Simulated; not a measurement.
# Bands by layer and vacuum level of the (001) face of hcp Tl (6-atom slab)

How far below the vacuum do the levels of the (001) face of hcp Tl (6-atom slab) lie, and where along the normal do they sit?

Calculated with an electronic-structure code; DFT, PBEsol, plane-wave PAW, default files, scalar-relativistic, in the first sound run; inputs show where later runs differ.

Most raw output is cut from this account.

## 1. Set-up

The structure is hexagonal, space group P6_3/mmc (No. 194). The conventional cell has a = 3.456 Å, b = 3.456 Å, c = 5.525 Å, α = 90.00°, β = 90.00°, γ = 120.00°. Nearest to Tl lie 12 Tl at 3.41 to 3.46 Å.

Coordinates:

```cif
data_structure
_symmetry_space_group_name_H-M 'P 1'
_symmetry_Int_Tables_number 1
_cell_length_a 3.4560
_cell_length_b 3.4560
_cell_length_c 5.5250
_cell_angle_alpha 90.000
_cell_angle_beta 90.000
_cell_angle_gamma 120.000
_cell_volume 57.15
loop_
_atom_site_label
_atom_site_type_symbol
_atom_site_fract_x
_atom_site_fract_y
_atom_site_fract_z
_atom_site_occupancy
Tl1 Tl 0.66667 0.33333 0.75000 1
Tl2 Tl 0.33333 0.66667 0.25000 1
```

## 2. The crystal that the slab is cut from

The crystal itself, as given and without relaxation, is the reference for what the surface changes.

Contents of input.yaml:

```yaml
crystal:
  lattice:
    - [3.456, 0.0, 0.0]
    - [-1.728, 2.9929837955, 0.0]
    - [0.0, 0.0, 5.525]
  atoms:
    - { symbol: Tl, position: [0.6666666667, 0.3333333333, 0.75] }
    - { symbol: Tl, position: [0.3333333333, 0.6666666667, 0.25] }
kpoints:
  mp_grid: { grid: [12, 12, 8] }
scf:
  occupations: { method: fermi_dirac, width: 0.05 }
  n_extra_bands: 12
hamiltonian:
  xc: pbesol
  pseudopotentials: { kind: paw }
output:
  forces: true
  stress: true
  efg: { contact_densities: true }
  dos:
    projected: true
    de: 0.05
    e_range: [-30, 12]
    nscf_kmesh: { grid: [18, 18, 10] }
```

Run with:

```bash
> dft run input.yaml --threads 2 --pin off --max-ram 6144MiB --backend cpu --events-out ev --progress --plain --runs-dir out
```

The job ended after 8.9 s (2 threads of Arm Neoverse V1, shared host; peak memory 0.49 GiB; 17 s of CPU time).

This step gave:

```yaml
free_energy: -22591.3522 eV
energy_at_zero_smearing: -22591.3488 eV
smearing_term_ts: 0.006928 eV
fermi_energy: 10.25 eV
symmetry_operations: 24
pressure: -9.09e-4 GPa
zero_of_energy: Fermi level
share_of_occupied_states_in_no_projected_shell: 0.0015 of the occupied states in the window
dos_at_the_fermi_level: 0.7528 states/eV/cell
```

The DOS has structure finer than the step of the table below, so its rows give means over 1 eV, whole bins alone (the curve runs from -13.4 to 11.9 eV). Peaks (eV: height): total -11.6: 28.7, -11.1: 30.1; Tl 5d -11.6: 28.3, -11.1: 30.0; Tl 6p -1.0: 1.22, 1.6: 1.02, 4.4: 1.12, 6.7: 1.18; Tl 6s -11.7: 0.203, -4.2: 1.38, -0.9: 0.229.

DOS against E, zero at the Fermi level; means over each step; values in states/eV/cell:

| E (eV) | total | Tl 5d | Tl 6p | Tl 6s |
| --- | --- | --- | --- | --- |
| -12 | 7.13 | 7.02 | 0.0539 | 0.0488 |
| -11 | 12.9 | 12.8 | 0.0790 | 0.0218 |
| -10 | 0.0855 | 4.2e-4 | 0.0208 | 0.0641 |
| -9 | 0.312 | 0.00564 | 0.127 | 0.179 |
| -8 | 0.446 | 0.0133 | 0.201 | 0.230 |
| -7 | 0.573 | 0.0200 | 0.245 | 0.307 |
| -6 | 0.781 | 0.0280 | 0.266 | 0.485 |
| -5 | 0.874 | 0.0262 | 0.197 | 0.648 |
| -4 | 0.928 | 0.0164 | 0.128 | 0.781 |
| -3 | 0.00804 | 3.5e-5 | 0.00763 | 3.0e-4 |
| -2 | 0.404 | 0.00421 | 0.358 | 0.0383 |
| -1 | 1.13 | 0.0167 | 0.934 | 0.169 |
| 0 | 0.869 | 0.0105 | 0.654 | 0.190 |
| 1 | 1.01 | 0.0124 | 0.780 | 0.191 |
| 2 | 1.02 | 0.0117 | 0.820 | 0.160 |
| 3 | 1.06 | 0.0100 | 0.868 | 0.134 |
| 4 | 1.24 | 0.00918 | 1.05 | 0.103 |
| 5 | 1.28 | 0.00777 | 1.08 | 0.0775 |
| 6 | 1.28 | 0.00540 | 1.06 | 0.0568 |
| 7 | 1.41 | 0.00351 | 1.14 | 0.0369 |
| 8 | 0.967 | 0.00166 | 0.653 | 0.0193 |
| 9 | 1.28 | 9.4e-4 | 0.395 | 0.0108 |
| 10 | 1.63 | 5.9e-4 | 0.315 | 0.00730 |
| 11 | 1.30 | 2.9e-4 | 0.115 | 0.00460 |

Maxima picked by a test of local sharpness, so broad peaks and shoulders can be missing; peaks within 0.45 eV of a curve's cut are left out. Valence peaks, by row:

| photon energy (eV) | binding energy (eV) | height (% of the maximum within 13 eV) | main shell | its share (%) |
| --- | --- | --- | --- | --- |
| 21.2 | 5.6 | 41.37 | Tl 6p | 52.42 |
| 21.2 | 4.3 | 52.06 | Tl 6s | 66.17 |
| 21.2 | 0.95 | 100 | Tl 6p | 92.82 |
| 100 | 11.35 | 100 | Tl 5d | 99.95 |
| 1487 | 11.35 | 100 | Tl 5d | 99.91 |
| 8048 | 11.35 | 100 | Tl 5d | 99.75 |

Recipe: projected DOS times atomic cross section and asymmetry factor (unpolarised light, 45° from the beam), occupied states only, Fermi edge at 20 K, a Lorentzian width of 0.05 eV growing by 0.05 eV per eV of binding energy, and a resolution of 0.3 eV. Curves are cut 10 eV under the photon energy, above any shell that the free atom's threshold puts out of reach, or at the lower edge of the window: 10.2 eV at 21.2 eV, 13.4 eV at 100 eV, 13.4 eV at 1486.7 eV and 13.4 eV at 8047.8 eV. Matrix elements of the solid and inelastic losses aren't modelled, nor non-dipole terms, which matter above 3 keV.

How the area divides among the shells (%):

| shell | 21.2 eV | 100 eV | 1486.7 eV | 8047.8 eV |
| --- | --- | --- | --- | --- |
| Tl 6s | 30.1 | 0.7 | 1.8 | 5.1 |
| Tl 6p | 69.9 | 0.6 | 0.8 | 2.0 |
| Tl 5d | 0.0 | 98.7 | 97.4 | 92.9 |

Cross sections used, in Mb an electron:

| shell | 21.2 eV | 100 eV | 1486.7 eV | 8047.8 eV |
| --- | --- | --- | --- | --- |
| Tl 6s | 0.21 | 0.013 | 4.1e-4 | 2.2e-5 |
| Tl 6p | 0.60 | 0.0094 | 1.9e-4 | 8.7e-6 |
| Tl 5d | - | 0.28 | 0.0032 | 5.6e-5 |

At the Fermi level the DOS is 0.75 states/eV a cell, and on the broadened curves Tl 6p holds 73 % of the total there.

## 3. Relaxing the atoms

System of this step: Tl. The cell holds 6 atoms: 6 Tl. Its edges and angles: a = 3.456 Å, b = 3.456 Å, c = 29.812 Å, α = 90.0°, β = 90.0°, γ = 120.0°. It derives from Tl. How the cell was made: stoichiometric; both faces alike. Regions: L1, 1 atom (1 Tl); L2, 1 atom (1 Tl); L3, 1 atom (1 Tl); rest, 3 atoms (3 Tl). Vacuum lies along c.

Levels and vacuum steps follow bond lengths, so the atoms are relaxed first. 2 atoms are held to stand for the bulk.

Contents of input.yaml:

```yaml
crystal:
  lattice:
    - [3.456, 0.0, 0.0]
    - [-1.728, 2.9929837955, 0.0]
    - [0.0, 0.0, 29.8125]
  atoms:
    - { symbol: Tl, position: [0.333333333, 0.666666667, 0.731656184] }
    - { symbol: Tl, position: [0.666666667, 0.333333333, 0.638993711] }
    - { symbol: Tl, position: [0.333333333, 0.666666667, 0.546331237] }
    - { symbol: Tl, position: [0.666666667, 0.333333333, 0.453668763] }
    - { symbol: Tl, position: [0.333333333, 0.666666667, 0.361006289] }
    - { symbol: Tl, position: [0.666666667, 0.333333333, 0.268343816] }
kpoints:
  mp_grid: { grid: [12, 12, 1] }
scf:
  occupations: { method: fermi_dirac, width: 0.05 }
  n_extra_bands: 8
hamiltonian:
  xc: pbesol
  pseudopotentials: { kind: paw }
output:
  forces: true
  write_potential: true
  volumetric_format: []
relax:
  f_tol: 0.03
  max_steps: 45
  constraints: [{ sites: [2, 3] }]
```

Wall time 14 s (2 threads); peak memory 0.67 GiB.

Relaxation path:

| step | energy less that of the first step (eV) | largest force component (eV/Å) |
| --- | --- | --- |
| 1 | 0.0000 | 0.0624 |
| 2 | -0.0028 | 0.0051 |

The run keeps the 12 symmetry operations that it works with, so distortions that break them were not tested.

The atoms that moved most (Å):

| atom | dx | dy | dz | length |
| --- | --- | --- | --- | --- |
| Tl2 | 0.000 | 0.000 | -0.040 | 0.040 |
| Tl5 | 0.000 | 0.000 | 0.040 | 0.040 |
| Tl6 | 0.000 | 0.000 | 0.037 | 0.037 |
| Tl1 | 0.000 | 0.000 | -0.037 | 0.037 |

The relaxed structure:

```xyz
6
Lattice="3.4560 0.0000 0.0000 -1.7280 2.9930 0.0000 0.0000 0.0000 29.8125" Properties=species:S:1:pos:R:3
Tl    0.0000    1.9953   21.7755
Tl    1.7280    0.9977   19.0099
Tl    0.0000    1.9953   16.2875
Tl    1.7280    0.9977   13.5250
Tl    0.0000    1.9953   10.8026
Tl    1.7280    0.9977    8.0370
```

This step gave:

```yaml
free_energy: -67773.5863 eV
energy_at_zero_smearing: -67773.5740 eV
smearing_term_ts: 0.02461 eV
fermi_energy: 4.065 eV
symmetry_operations: 12
work_function_upper_face: 3.739 eV
work_function_lower_face: 3.739 eV
```

The relaxation ends 0.5 meV an atom lower, with a largest force component of 0.0051 eV/Å on the free atoms.

(Continued in part 2 of 3.)

[Logs are printed without paths, hosts, clocks, repeated set-up lines and the standing remarks that a program may print on its own settings, such as how far it seeks lower states.]

[Hosts, paths, dates, database ids (printed as entryN), source tags and the programs' standing remarks are cut or masked in the printed files.]

[Maps of the electrostatic potential energy from the program leave out the sawtooth potential of an applied field or a dipole correction, so their vacuum need not be flat; work functions include it.]
